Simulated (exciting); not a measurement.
Consider Ag3SI, space group Pm-3m.

```cif
data_structure
_symmetry_space_group_name_H-M 'P 1'
_symmetry_Int_Tables_number 1
_cell_length_a 4.8900
_cell_length_b 4.8900
_cell_length_c 4.8900
_cell_angle_alpha 90.000
_cell_angle_beta 90.000
_cell_angle_gamma 90.000
_cell_volume 116.93
loop_
_atom_site_label
_atom_site_type_symbol
_atom_site_fract_x
_atom_site_fract_y
_atom_site_fract_z
_atom_site_occupancy
I1 I 0.00000 0.00000 0.00000 1
Ag2 Ag 0.50000 0.00000 0.50000 1
Ag3 Ag 0.00000 0.50000 0.50000 1
Ag4 Ag 0.50000 0.50000 0.00000 1
S5 S 0.50000 0.50000 0.50000 1
```

Absorber: atom 2, with 2 S at 2.44 Å (linear, site symmetry 4/mmm). Method: exciting, all-electron LAPW+lo, LDA, exchange and screened direct term (singlet BSE), 3×3×3 shifted k points, 40 conduction bands, |G+q| up to 3 bohr⁻¹ (2 in the exchange term), full RPA screening with nempty = 72, Lorentzian half width 1.2 eV.

**Question.** What does the Ag L₃ spectrum look like, and is there a bound core exciton?

Bound core exciton? Undecided on this mesh: the first bright state (over 5 % of the brightest) lies at 0.25 eV from the Kohn–Sham onset and at -0.10 eV from the lowest bare transition of its own mesh; weaker or dark states reach down to 0.09 eV. Maxima (height): 3.6 eV (0.81), 8.8 eV (1.00) and 16.8 eV (0.89).

Energy from the Kohn–Sham onset, core level to the lowest empty state found on the meshes used; Im ε in relative units:

```
E (eV)  Im ε
  -8.5  0.03
  -8.0  0.03
  -7.5  0.03
  -7.0  0.04
  -6.5  0.04
  -6.0  0.04
  -5.5  0.05
  -5.0  0.05
  -4.5  0.06
  -4.0  0.07
  -3.5  0.08
  -3.0  0.09
  -2.5  0.11
  -2.0  0.13
  -1.5  0.16
  -1.0  0.21
  -0.5  0.29
   0.0  0.39
   0.5  0.49
   1.0  0.58
   1.5  0.64
   2.0  0.68
   2.5  0.72
   3.0  0.77
   3.5  0.81
   4.0  0.80
   4.5  0.76
   5.0  0.71
   5.5  0.69
   6.0  0.70
   6.5  0.73
   7.0  0.78
   7.5  0.85
   8.0  0.93
   8.5  0.99
   9.0  0.99
   9.5  0.96
  10.0  0.93
  10.5  0.89
  11.0  0.86
  11.5  0.83
  12.0  0.80
  12.5  0.76
  13.0  0.74
  13.5  0.74
  14.0  0.76
  14.5  0.78
  15.0  0.82
  15.5  0.85
  16.0  0.88
  16.5  0.89
  17.0  0.89
  17.5  0.89
  18.0  0.87
  18.5  0.82
  19.0  0.79
```

Binding energies aren't converged on 27 k points, and fine structure above the first lines is partly noise of the mesh. Exchange and the short-range direct term aren't converged in the kernel cutoff. The zero comes from the unshifted 3×3×3 ground-state mesh; it is exact only where the band minimum lies on that mesh. The conduction states carry no spin here, so the exchange coupling to the spinor core hole is only partly held. This core level is treated alone, with no coupling to its spin–orbit partner. The Kohn–Sham onset, 3283 eV, is no photon energy (tabulated edge of the element: 3351 eV): the scale needs a rigid shift. Bands and screening come from semilocal DFT, whose small gap overscreens. Vibrations and energy-dependent lifetimes are left out. The structure is a published determination, not relaxed.

Measured cost of this study's runs, whether or not they are used above (exciting, LDA, LAPW, Ag3SI, 5 atoms, k-mesh 3×3×3), all on 4 MPI ranks of Intel Xeon at 2.70GHz, shared host:

| run | empty bands | runs | wall time |
| --- | --- | --- | --- |
| SCF | – | 2 | 46 s each |
| core-level BSE | 40 | 1 | 16 min |

Each time is that of one step. Some steps read the files of earlier runs, which need not all be listed here.

[Banner, clock and machine lines of the logs are left out without a mark of their own.]

[Logs are printed without paths, hosts, clocks, repeated set-up lines and the standing remarks that a program may print on its own settings, such as how far it seeks lower states.]

[Hosts, paths, dates, database ids (printed as entryN), source tags and the programs' standing remarks are cut or masked in the printed files.]
